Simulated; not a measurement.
## Charge state 0 of Ta_Li in LiTaF6 (R-3)

One charge state (0) of a antisite in LiTaF6 (R-3), run in a cell of 64 host atoms with 1 Li taken out and 1 Ta put in.

Main program and level: unnamed code; plane-wave PAW DFT, PBEsol; relaxation and single points of a defect supercell.

## 1. The starting structure

The cell holds 64 atoms: 7 Li, 9 Ta and 48 F. Its edges and angles: a = 11.134 Å, b = 11.134 Å, c = 11.134 Å, α = 60.0°, β = 60.0°, γ = 60.0°. It derives from LiTaF6 (space group R-3). Nearest the centre at fractional (0.250, 0.750, 0.750): Ta25 at 0.00 Å, F29 at 2.03 Å, F30 at 2.03 Å, F27 at 2.03 Å, F31 at 2.03 Å, F32 at 2.03 Å, F28 at 2.03 Å, Ta2 at 3.94 Å.

Structure file:

```xyz
64
Lattice="5.5634 3.2120 9.0934 -5.5634 3.2120 9.0934 0.0000 -6.4240 9.0934" Properties=species:S:1:pos:R:3 pbc="T T T"
Li    0.0000    0.0000    6.8200
Ta    0.0000    0.0000    0.0000
F     1.4170   -0.8578    7.9924
F    -1.4514   -0.7983    7.9924
F     0.0343    1.6561    7.9924
F    -1.4170    0.8578    5.6477
F     1.4514    0.7983    5.6477
F    -0.0343   -1.6561    5.6477
Li    0.0000   -3.2120   11.3667
Ta    0.0000   -3.2120    4.5467
F     1.4170   -4.0698   12.5391
F    -1.4514   -4.0103   12.5391
F     0.0343   -1.5559   12.5391
F    -1.4170   -2.3542   10.1944
F     1.4514   -2.4137   10.1944
F    -0.0343   -4.8681   10.1944
Li   -2.7817    1.6060   11.3667
Ta   -2.7817    1.6060    4.5467
F    -1.3646    0.7482   12.5391
F    -4.2331    0.8077   12.5391
F    -2.7474    3.2621   12.5391
F    -4.1987    2.4638   10.1944
F    -1.3303    2.4043   10.1944
F    -2.8160   -0.0501   10.1944
Ta   -2.7817   -1.6060   15.9134
Ta   -2.7817   -1.6060    9.0934
F    -1.3646   -2.4638   17.0858
F    -4.2331   -2.4043   17.0858
F    -2.7474    0.0501   17.0858
F    -4.1987   -0.7482   14.7411
F    -1.3303   -0.8077   14.7411
F    -2.8160   -3.2621   14.7411
Li    2.7817    1.6060   11.3667
Ta    2.7817    1.6060    4.5467
F     4.1987    0.7482   12.5391
F     1.3303    0.8077   12.5391
F     2.8160    3.2621   12.5391
F     1.3646    2.4638   10.1944
F     4.2331    2.4043   10.1944
F     2.7474   -0.0501   10.1944
Li    2.7817   -1.6060   15.9134
Ta    2.7817   -1.6060    9.0934
F     4.1987   -2.4638   17.0858
F     1.3303   -2.4043   17.0858
F     2.8160    0.0501   17.0858
F     1.3646   -0.7482   14.7411
F     4.2331   -0.8077   14.7411
F     2.7474   -3.2621   14.7411
Li    0.0000    3.2120   15.9134
Ta    0.0000    3.2120    9.0934
F     1.4170    2.3542   17.0858
F    -1.4514    2.4137   17.0858
F     0.0343    4.8681   17.0858
F    -1.4170    4.0698   14.7411
F     1.4514    4.0103   14.7411
F    -0.0343    1.5559   14.7411
Li    0.0000    0.0000   20.4601
Ta    0.0000    0.0000   13.6401
F     1.4170   -0.8578   21.6325
F    -1.4514   -0.7983   21.6325
F     0.0343    1.6561   21.6325
F    -1.4170    0.8578   19.2878
F     1.4514    0.7983   19.2878
F    -0.0343   -1.6561   19.2878
```

Screening for the image-charge correction: ε∞ = 2.05, ε0 = 6.02, from a response run on this crystal (DFPT, PBEsol) at that run's own cell.

The cell's shortest repeat is 11.1 Å.

The total moment is held at 2 μB.

## 2. Relaxation, PBEsol

Random displacements of about 0.05 Å break the site symmetry at the start, so that the relaxation can reach a distorted minimum if there is one. Forces are taken at one point at (¼, ¼, ¼). The moment is locked at 2 μB to get this spin state; other moments, where tried, are runs of their own.

The input, q0_M2.relax/input.yaml:

```yaml
crystal:
  lattice:
    - [2.78168827, 1.60600849, 4.54669974]
    - [-2.78168827, 1.60600849, 4.54669974]
    - [0.0, -3.21201693, 4.54669976]
  atoms:
    - { symbol: Li, position: [0.5, 0.5, 0.5] }
    - { symbol: Ta, position: [0.0, 0.0, 0.0] }
    - { symbol: F, position: [0.75164152, 0.24222291, 0.76398235] }
    - { symbol: F, position: [0.24222291, 0.76398235, 0.75164152] }
    - { symbol: F, position: [0.76398235, 0.75164152, 0.24222291] }
    - { symbol: F, position: [0.24835848, 0.75777709, 0.23601765] }
    - { symbol: F, position: [0.75777709, 0.23601765, 0.24835848] }
    - { symbol: F, position: [0.23601765, 0.24835848, 0.75777709] }
  supercell: [2, 2, 2]
  defects: [{ substitution: { at: 24, symbol: Ta } }]
basis:
  ecutwfc: 420
  xc_grid: 2
hamiltonian:
  xc: pbesol
kpoints:
  mp_grid: { grid: [1, 1, 1], shift: [0.25, 0.25, 0.25] }
magnetization:
  spin_polarized: true
  initial_magnetization: 2
  spin_locking: { lock_magnetization: hard }
scf:
  occupations: { method: fixed }
  max_iter: 60
output:
  forces: true
  charged_corrections: { epsilon: 2.05, static_epsilon: 6.02 }
relax:
  f_tol: 0.02
  max_steps: 80
  random_displacement: { amplitude: 0.05, seed: 2264 }
checkpoint:
  write: "../q0_M2.relax.run"
  compress: false
  write_wavefunctions: true
  write_every: 100000
```

Launch:

```
> dft run input.yaml --threads 4 --pin off --max-ram 7536MiB --backend cpu --events-out ev --progress --plain --runs-dir out
```

Numbers of over 12 decimals in the logs are rounded to 6 here.

The log of the run:

```text
[... repeated set-up lines and file paths are left out, and long positions are rounded to six places ...]
Engine: dft, aarch64-unknown-linux-gnu
Pseudopotentials: kind: paw
Pseudopotential: Li, paw, valence charge 3, recommended cutoff 420 eV (normal), Li.paw
Pseudopotential: Ta, paw, valence charge 13, recommended cutoff 420 eV (normal), Ta.paw
Pseudopotential: F, paw, valence charge 7, recommended cutoff 420 eV (normal), F.paw
Functional definition: PBEsol
  exchange = pbesol_x
  correlation = pbesol_c
Crystal: 64 atoms, lattice volume = 974.976 Å³
Basis set: ecut = 420 eV, 19063 PW (Γ), exchange–correlation on 150×150×150 points (8 copies of the dense FFT grid, shifted against one another)
Bands: 302, of which v1, the nominal top of the filled ones, is band 237 counted from 1 (236 counted from 0)
Symmetry: 1 space group operations
k-points: 1
Non-local potential: Li, projectors of the file, l = 0: 3, l = 1: 2, l = 2: 1
Non-local potential: Ta, projectors of the file, l = 0: 3, l = 1: 2, l = 2: 2, l = 3: 1
Non-local potential: F, projectors of the file, l = 0: 2, l = 1: 2, l = 2: 1
PAW form: soft (Blöchl's): semilocal exchange-correlation on the pseudo side does not see the compensation charge
PAW frozen core: Ta, regenerated for the run's functional, and the local potential with it (the file was generated under x = pbe(κ = 0.804, μ = 0.219515), c = pbe(β = 0.066725))
PAW frozen core: F, regenerated for the run's functional, and the local potential with it (the file was generated under x = pbe(κ = 0.804, μ = 0.219515), c = pbe(β = 0.066725))
PAW one-centre angular grid: Li, 110 points (default); XC on 64 Gauss nodes
PAW one-centre angular grid: Ta, 590 points (default); XC on 64 Gauss nodes
PAW one-centre angular grid: F, 110 points (default); XC on 64 Gauss nodes
Initial density: superposition of atomic densities (chi_scale 0.1, normalization cell, long waves kept (reshape's long-wave potential 0.62 eV rms))
Starting moments: Σ|m| = 2 μB on 64 of 64 sites
Initial wavefunctions: pseudopotential atomic-orbital guess
Functional: x = pbesol(κ = 0.804, μ = 0.123457), c = pbesol(β = 0.046)
SCF iter   1: F=—  HF=-128190.025294 eV  |F-HF|=—  |Δ(HF+E_count)|=         —  Δρ=4.68e-2 (↑4.68e-2 ↓3.92e-2)  dr2=1.11e2  dr2_m=8.48e-1  M=2.000 μB ∫|m|=2.141 μB  β_m=0.30  ethr=3.10e-3  ⟨swp⟩=4.0  Hψ=1838  notcnv=0  defer=112
preconditioner: auto → Resta (q_TF=auto, 2.419 Å⁻¹)  ε∞=3.7  [insulator: Δε(μ)=0.018 eV  Ē_g=14.217 eV  n_scr=258 (ndim 8)  ℏωp=23.4 eV  f_vac=0.202  ε∞_Penn≈3.7]
spin=Collinear: Resta preconditioning applied to the charge; magnetization (m = ρ↑ − ρ↓) channel mixes plain (no charge-response kernel on spin).
SCF iter   2: F=—  HF=-128170.316770 eV  |F-HF|=—  |Δ(HF+E_count)|=    1.97e1  Δρ=1.92e-2 (↑1.92e-2 ↓1.78e-2)  dr2=1.69e1  dr2_m=2.57e-1  M=2.000 μB ∫|m|=2.113 μB  β_m=0.37  ethr=3.10e-3  ⟨swp⟩=3.0  Hψ=1127  notcnv=0  defer=121
SCF iter   3: F=—  HF=-128166.636272 eV  |F-HF|=—  |Δ(HF+E_count)|=    3.68e0  Δρ=9.66e-3 (↑9.43e-3 ↓9.66e-3)  dr2=4.37e0  dr2_m=7.37e-2  M=2.000 μB ∫|m|=2.128 μB  β_m=0.53  ethr=3.10e-3  ⟨swp⟩=3.0  Hψ=674  notcnv=0  defer=116
SCF iter   4: F=—  HF=-128165.741510 eV  |F-HF|=—  |Δ(HF+E_count)|=   8.95e-1  Δρ=6.67e-3 (↑4.21e-3 ↓6.67e-3)  dr2=1.87e0  dr2_m=7.47e-2  M=2.000 μB ∫|m|=2.366 μB  β_m=0.48  ethr=9.21e-4  ⟨swp⟩=3.0  Hψ=1078  notcnv=0  defer=126
SCF iter   5: F=—  HF=-128165.654264 eV  |F-HF|=—  |Δ(HF+E_count)|=   8.72e-2  Δρ=2.53e-3 (↑2.53e-3 ↓2.33e-3)  dr2=4.21e-1  dr2_m=6.99e-3  M=2.000 μB ∫|m|=2.229 μB  β_m=0.57  ethr=3.94e-4  ⟨swp⟩=4.0  Hψ=1137  notcnv=0  defer=118
SCF iter   6: F=—  HF=-128165.713196 eV  |F-HF|=—  |Δ(HF+E_count)|=   5.89e-2  Δρ=2.28e-3 (↑2.18e-3 ↓2.28e-3)  dr2=3.85e-1  dr2_m=9.44e-3  M=2.000 μB ∫|m|=2.189 μB  β_m=0.52  ethr=8.89e-5  ⟨swp⟩=4.5  Hψ=1001  notcnv=0  defer=126
SCF iter   7: F=—  HF=-128165.728606 eV  |F-HF|=—  |Δ(HF+E_count)|=   1.54e-2  Δρ=9.80e-4 (↑9.80e-4 ↓8.12e-4)  dr2=5.70e-2  dr2_m=1.33e-3  M=2.000 μB ∫|m|=2.255 μB  β_m=0.51  ethr=8.12e-5  ⟨swp⟩=3.0  Hψ=732  notcnv=0  defer=125
SCF iter   8: F=—  HF=-128165.752118 eV  |F-HF|=—  |Δ(HF+E_count)|=   2.35e-2  Δρ=6.93e-4 (↑3.61e-4 ↓6.93e-4)  dr2=1.10e-2  dr2_m=9.60e-4  M=2.000 μB ∫|m|=2.252 μB  β_m=0.59  ethr=1.20e-5  ⟨swp⟩=3.5  Hψ=803  notcnv=0  defer=126
SCF iter   9: F=—  HF=-128165.765188 eV  |F-HF|=—  |Δ(HF+E_count)|=   1.31e-2  Δρ=2.76e-4 (↑2.67e-4 ↓2.76e-4)  dr2=4.38e-3  dr2_m=1.05e-4  M=2.000 μB ∫|m|=2.262 μB  β_m=0.59  ethr=2.32e-6  ⟨swp⟩=2.5  Hψ=1005  notcnv=0  defer=126
SCF iter  10: F=—  HF=-128165.770279 eV  |F-HF|=—  |Δ(HF+E_count)|=   5.09e-3  Δρ=3.68e-4 (↑1.02e-4 ↓3.68e-4)  dr2=2.68e-3  dr2_m=3.03e-4  M=2.000 μB ∫|m|=2.265 μB  β_m=0.57  ethr=9.24e-7  ⟨swp⟩=2.5  Hψ=835  notcnv=0  defer=125
SCF iter  11: F=—  HF=-128165.770968 eV  |F-HF|=—  |Δ(HF+E_count)|=   6.89e-4  Δρ=1.22e-4 (↑1.03e-4 ↓1.22e-4)  dr2=7.37e-4  dr2_m=2.80e-5  M=2.000 μB ∫|m|=2.267 μB  β_m=0.51  ethr=5.64e-7  ⟨swp⟩=3.0  Hψ=928  notcnv=0  defer=126
SCF iter  12: F=—  HF=-128165.770992 eV  |F-HF|=—  |Δ(HF+E_count)|=   2.39e-5  Δρ=1.11e-4 (↑3.71e-5 ↓1.11e-4)  dr2=2.25e-4  dr2_m=3.09e-5  M=2.000 μB ∫|m|=2.266 μB  β_m=0.62  ethr=1.55e-7  ⟨swp⟩=2.5  Hψ=707  notcnv=0  defer=126
SCF iter  13: F=—  HF=-128165.771027 eV  |F-HF|=—  |Δ(HF+E_count)|=   3.55e-5  Δρ=6.37e-5 (↑2.87e-5 ↓6.37e-5)  dr2=8.79e-5  dr2_m=8.69e-6  M=2.000 μB ∫|m|=2.266 μB  β_m=0.64  ethr=4.75e-8  ⟨swp⟩=2.5  Hψ=923  notcnv=0  defer=126
SCF iter  14: F=—  HF=-128165.771028 eV  |F-HF|=—  |Δ(HF+E_count)|=   9.52e-7  Δρ=2.43e-5 (↑1.24e-5 ↓2.43e-5)  dr2=2.16e-5  dr2_m=9.91e-7  M=2.000 μB ∫|m|=2.266 μB  β_m=0.61  ethr=1.86e-8  ⟨swp⟩=2.5  Hψ=955  notcnv=0  defer=126
SCF iter  15: F=—  HF=-128165.771027 eV  |F-HF|=—  |Δ(HF+E_count)|=   1.09e-6  Δρ=9.47e-6 (↑8.43e-6 ↓9.47e-6)  dr2=4.45e-6  dr2_m=1.66e-7  M=2.000 μB ∫|m|=2.266 μB  β_m=0.64  ethr=2.11e-9  ⟨swp⟩=3.5  Hψ=1553  notcnv=0
SCF iter  16: F=-128165.771027 eV  HF=-128165.771028 eV  |F-HF|=6.67e-7  |Δ(HF+E_count)|=   9.31e-7  Δρ=4.62e-6 (↑4.03e-6 ↓4.62e-6)  dr2=1.19e-6  dr2_m=2.91e-8  M=2.000 μB ∫|m|=2.266 μB  ethr=9.38e-10  ⟨swp⟩=3.0  Hψ=1283  notcnv=0
SCF 1 converged in 16 iterations: F = -128165.771027 eV  dr2 = 1.19e-6
  greatest PAW one-centre occupation: 1.000 electrons in one spin orbital (limit 2), on the Ta atom at site 25 (counted from 0), in its partial waves of l = 0
relax step   1: F+E_penalty+E_count = -128165.77102725 eV  Δ(F+E_penalty+E_count) = +0.000e0 eV  max|allowed force component| = 4.386e0 eV/Å  Δτ_max = 0.0000 Å  (16 SCF iters, dr2 threshold 1.00e-5 eV, accepted)
[... the SCF cycles and remarks between the steps are left out from here to the last step ...]
relax step   2: F+E_penalty+E_count = -128167.41002077 eV  Δ(F+E_penalty+E_count) = -1.639e0 eV  max|allowed force component| = 1.122e0 eV/Å  Δτ_max = 0.1086 Å  (12 SCF iters, dr2 threshold 1.00e-4 eV, accepted)
relax step   3: F+E_penalty+E_count = -128167.58343306 eV  Δ(F+E_penalty+E_count) = -1.734e-1 eV  max|allowed force component| = 5.442e-2 eV/Å  Δτ_max = 0.0537 Å  (11 SCF iters, dr2 threshold 7.86e-5 eV, accepted)
relax step   4: F+E_penalty+E_count = -128167.58343792 eV  Δ(F+E_penalty+E_count) = -4.853e-6 eV  max|allowed force component| = 5.447e-2 eV/Å  Δτ_max = 0.0000 Å  (9 SCF iters, accepted)
relax step   5: F+E_penalty+E_count = -128167.58753424 eV  Δ(F+E_penalty+E_count) = -4.096e-3 eV  max|allowed force component| = 3.451e-2 eV/Å  Δτ_max = 0.0559 Å  (14 SCF iters, accepted)
relax step   6: F+E_penalty+E_count = -128167.59174500 eV  Δ(F+E_penalty+E_count) = -4.211e-3 eV  max|allowed force component| = 2.630e-2 eV/Å  Δτ_max = 0.0373 Å  (10 SCF iters, dr2 threshold 4.78e-7 eV, accepted)
relax step   7: F+E_penalty+E_count = -128167.59499994 eV  Δ(F+E_penalty+E_count) = -3.255e-3 eV  max|allowed force component| = 2.354e-2 eV/Å  Δτ_max = 0.0402 Å  (14 SCF iters, accepted)
relax step   8: F+E_penalty+E_count = -128167.59625225 eV  Δ(F+E_penalty+E_count) = -1.252e-3 eV  max|allowed force component| = 4.973e-2 eV/Å  Δτ_max = 0.0819 Å  (16 SCF iters, accepted)
relax step   9: F+E_penalty+E_count = -128167.59782034 eV  Δ(F+E_penalty+E_count) = -1.568e-3 eV  max|allowed force component| = 1.546e-2 eV/Å  Δτ_max = 0.0349 Å  (9 SCF iters, dr2 threshold 1.98e-6 eV, accepted)
iter 1 solved again at ethr=5.05e-11 eV; its pass at ethr=3.10e-3 eV (dr2=2.39e-7 eV) is discarded
SCF iter   1: F=—  HF=-128167.597820 eV  |F-HF|=—  |Δ(HF+E_count)|=         —  Δρ=3.03e-6 (↑2.24e-6 ↓3.03e-6)  dr2=2.40e-7  dr2_m=2.45e-8  M=2.000 μB ∫|m|=2.334 μB  β_m=0.30  ethr=5.05e-11  ⟨swp⟩=1.0  Hψ=1420  notcnv=0  defer=99
SCF iter   2: F=—  HF=-128167.597820 eV  |F-HF|=—  |Δ(HF+E_count)|=   5.15e-8  Δρ=2.04e-6 (↑1.70e-6 ↓2.04e-6)  dr2=1.19e-7  dr2_m=1.27e-8  M=2.000 μB ∫|m|=2.334 μB  β_m=0.32  ethr=5.05e-11  ⟨swp⟩=2.5  Hψ=790  notcnv=0  defer=99
iter 3 did not close the SCF: its close was put off for a magnetic moment that had not settled (scf_convergence_deferred on its scf_iter line)
SCF iter   3: F=-128167.597820 eV  HF=-128167.597820 eV  |F-HF|=3.81e-8  |Δ(HF+E_count)|=   3.68e-8  Δρ=1.84e-6 (↑1.42e-6 ↓1.84e-6)  dr2=7.88e-8  dr2_m=1.26e-8  M=2.000 μB ∫|m|=2.334 μB  β_m=0.43  ethr=2.11e-11  ⟨swp⟩=3.0  Hψ=1086  notcnv=0
iter 4 did not close the SCF: its close was put off for a magnetic moment that had not settled (scf_convergence_deferred on its scf_iter line)
SCF iter   4: F=-128167.597820 eV  HF=-128167.597820 eV  |F-HF|=2.03e-8  |Δ(HF+E_count)|=   8.31e-8  Δρ=9.93e-7 (↑5.57e-7 ↓9.93e-7)  dr2=2.81e-8  dr2_m=2.92e-9  M=2.000 μB ∫|m|=2.334 μB  β_m=0.39  ethr=1.66e-11  ⟨swp⟩=2.0  Hψ=1953  notcnv=0
SCF iter   5: F=-128167.597820 eV  HF=-128167.597820 eV  |F-HF|=2.33e-10  |Δ(HF+E_count)|=  7.86e-10  Δρ=5.39e-7 (↑5.22e-7 ↓5.39e-7)  dr2=3.35e-9  dr2_m=1.44e-9  M=2.000 μB ∫|m|=2.334 μB  ethr=5.94e-12  ⟨swp⟩=2.0  Hψ=1409  notcnv=0
SCF 10 converged in 5 iterations: F = -128167.597820 eV  dr2 = 3.35e-9
relax step  10: F+E_penalty+E_count = -128167.59782049 eV  Δ(F+E_penalty+E_count) = -1.506e-7 eV  max|allowed force component| = 1.534e-2 eV/Å  Δτ_max = 0.0000 Å  (5 SCF iters, accepted)
NSCF: frozen V_eff on 1 k-points
the band table was solved once a step of the walk had ended and its energy, with any forces and stress, was formed, with the checks that follow a solve (2401 applications of the Hamiltonian). They found nothing against the state; [...]
SCF converged after 5 iterations
Magnetization: 2.0000 μB (238.0000 up, 236.0000 down)
Absolute magnetization: 2.3536 μB (∫|ρ↑−ρ↓|, with the PAW one-centre terms)
Spin contamination: 0.1754 ħ² per cell (⟨S²⟩ above its minimum at these occupations)
Per-site moments (μB) at R_I (Å): [(1.4573856739828769e-5, 0.834609), (0.019428, 0.780530), (0.00166865, 0.789904), [... 61 left out ...]
Free energy (F): -128167.597820 eV
Harris-Foulkes:  -128167.597820 eV  (|F-HF|=2.33e-10)
Internal energy: -128167.597820 eV  (E = F + TS)
E sigma→0 (E₀):  -128167.597820 eV
Fermi energy:    5.640887 (↑ 5.246902, ↓ 5.640887) eV
--- Per-component energies (eV) ---
  E_band       = -6091.626776
  E_kinetic    = 13291.310365
  E_local      = -48301.505828  (includes V_loc(G=0)·N_el)
  E_nonlocal   = 3462.842118
  E_hartree    = 18243.890152
  E_xc         = -5768.721444
  E_vxc        = -6753.090979  (∫ρ·V_xc dr)
  E_paw        = -83888.269400  (= ΣΔE_a)
  E_vpaw       = -4279.061425  (= ΣTr[D̂ρ^β])
  E_aug_tail   = 0.099264  (compensation charges beyond the density's cutoff)
  E_ewald      = -25211.203113
  E_core_change = 3.960065  (= ΣΔE_core)
  E_smearing   = -0.000000  (= −TS)
  E_closure    = -0.000000  (closes the sum)
  Σ components = -128167.597820   (vs F -128167.597820, Δ=0.00e0)
--- Forces (eV/Å), atoms counted from 1 ---
  atom   1  Li    -0.00186828     0.00185523     0.00139243
  atom   2  Ta    -0.00779871     0.00608426    -0.00391257
  [... 22 atoms left out ...]
  atom  25  Ta    -0.00464338    -0.00028153    -0.00073977
  [... 1 atom left out ...]
  atom  27  F      0.00555956    -0.00479744    -0.00165046
  atom  28  F     -0.00396241    -0.00244741     0.00668344
  atom  29  F     -0.00040482     0.00698543     0.00003344
  atom  30  F     -0.00323802     0.00328469    -0.00073514
  atom  31  F      0.00560780     0.00168088    -0.00155495
  atom  32  F     -0.00097790    -0.00580505    -0.00161439
  [... 9 atoms left out ...]
  atom  42  Ta     0.00065956     0.00131477     0.00539066
  [... 7 atoms left out ...]
  atom  50  Ta     0.00557935     0.00383196     0.00852789
  [... 14 atoms left out ...]
  max |Σ_I F_I| component: 9.19e-6 eV/Å
--- Band table (eV) ---
  k-point 0 ↑: bands = ["-66.5795", "-66.5787", "-66.2248", "-66.2230", [... 294 left out ...] "11.8887", "12.6868", "12.6883", "12.7265"]
  k-point 0 ↓: bands = ["-66.5798", "-66.5790", "-66.2035", "-66.2020", [... 294 left out ...] "11.9668", "12.7664", "12.7671", "12.8841"]
--- Relaxed structure (10 steps of the walk, 10 accepted, 0 SCFs on fresh bases) ---
  F+E_penalty+E_count = -128167.59782049 eV   max|allowed force component| = 1.534e-2 eV/Å
  atoms:
    - { symbol: Li, position: [0.249961, 0.249398, 0.250477] }
    - { symbol: Ta, position: [-0.006739, 0.004341, 0.008529] }
    [... 22 atoms left out ...]
    - { symbol: Ta, position: [0.250091, 0.749608, 0.750405] }
    [... 1 atom left out ...]
    - { symbol: F, position: [0.368495, 0.621811, 0.891517] }
    - { symbol: F, position: [0.122580, 0.892163, 0.867369] }
    - { symbol: F, position: [0.391938, 0.867317, 0.620493] }
    - { symbol: F, position: [0.131562, 0.877390, 0.609382] }
    - { symbol: F, position: [0.377348, 0.606938, 0.633579] }
    - { symbol: F, position: [0.108169, 0.631989, 0.880321] }
    [... 9 atoms left out ...]
    - { symbol: Ta, position: [0.504730, 0.007858, 0.494282] }
    [... 7 atoms left out ...]
    - { symbol: Ta, position: [0.507902, 0.492939, 0.005450] }
    [... 14 atoms left out ...]
```

It took 5.8 min on 4 threads of Arm Neoverse V2, shared host; peak memory 3.2 GiB.

Relaxation path:

| step | energy less that of the first step (eV) | largest force component (eV/Å) |
| --- | --- | --- |
| 1 | 0.0000 | 4.3865 |
| 2 | -1.6390 | 1.1217 |
| 3 | -1.8124 | 0.0544 |
| 4 | -1.8124 | 0.0545 |
| 5 | -1.8165 | 0.0345 |
| 6 | -1.8207 | 0.0263 |
| 7 | -1.8240 | 0.0235 |
| 8 | -1.8252 | 0.0497 |
| 9 | -1.8268 | 0.0155 |
| 10 | -1.8268 | 0.0153 |

The atoms that moved most (Å, from the sites as typed, ahead of the random displacement, the mean shift of all atoms taken out):

| atom | dx | dy | dz | length |
| --- | --- | --- | --- | --- |
| F36 | -0.032 | 0.216 | -0.015 | 0.219 |
| F39 | 0.031 | -0.214 | 0.016 | 0.217 |
| F40 | -0.193 | 0.051 | 0.063 | 0.209 |
| F37 | 0.193 | -0.050 | -0.059 | 0.208 |
| F38 | 0.154 | 0.111 | 0.026 | 0.192 |
| F35 | -0.150 | -0.107 | -0.027 | 0.186 |
| F16 | -0.087 | -0.068 | 0.080 | 0.136 |
| F13 | 0.085 | 0.067 | -0.080 | 0.134 |

The largest force component ends at 0.0153 eV/Å, within the tolerance of 0.02 eV/Å. The energy fell by 1.83 eV, counted from the randomly displaced start.

Neighbours of Ta25 at the end:

| atom | distance (Å) |
| --- | --- |
| F27 | 2.046 |
| F30 | 2.047 |
| F32 | 2.047 |
| F29 | 2.047 |
| F31 | 2.048 |
| F28 | 2.048 |
| Ta58 | 4.036 |
| Ta50 | 4.036 |
| Ta2 | 4.036 |
| Ta18 | 4.036 |
| Ta42 | 4.037 |
| Ta10 | 4.037 |

(Continued in part 2 of 2.)

[Logs are printed without paths, hosts, clocks, repeated set-up lines and the standing remarks that a program may print on its own settings, such as how far it seeks lower states.]

[Hosts, paths, dates, database ids (printed as entryN), source tags and the programs' standing remarks are cut or masked in the printed files.]

[A defect's name tells the site on which it was built; relaxed atoms can leave that site.]

[For some hosts the program warned that the k-mesh of the response run may be too coarse for force constants and the static dielectric constant; such warnings are not shown here.]
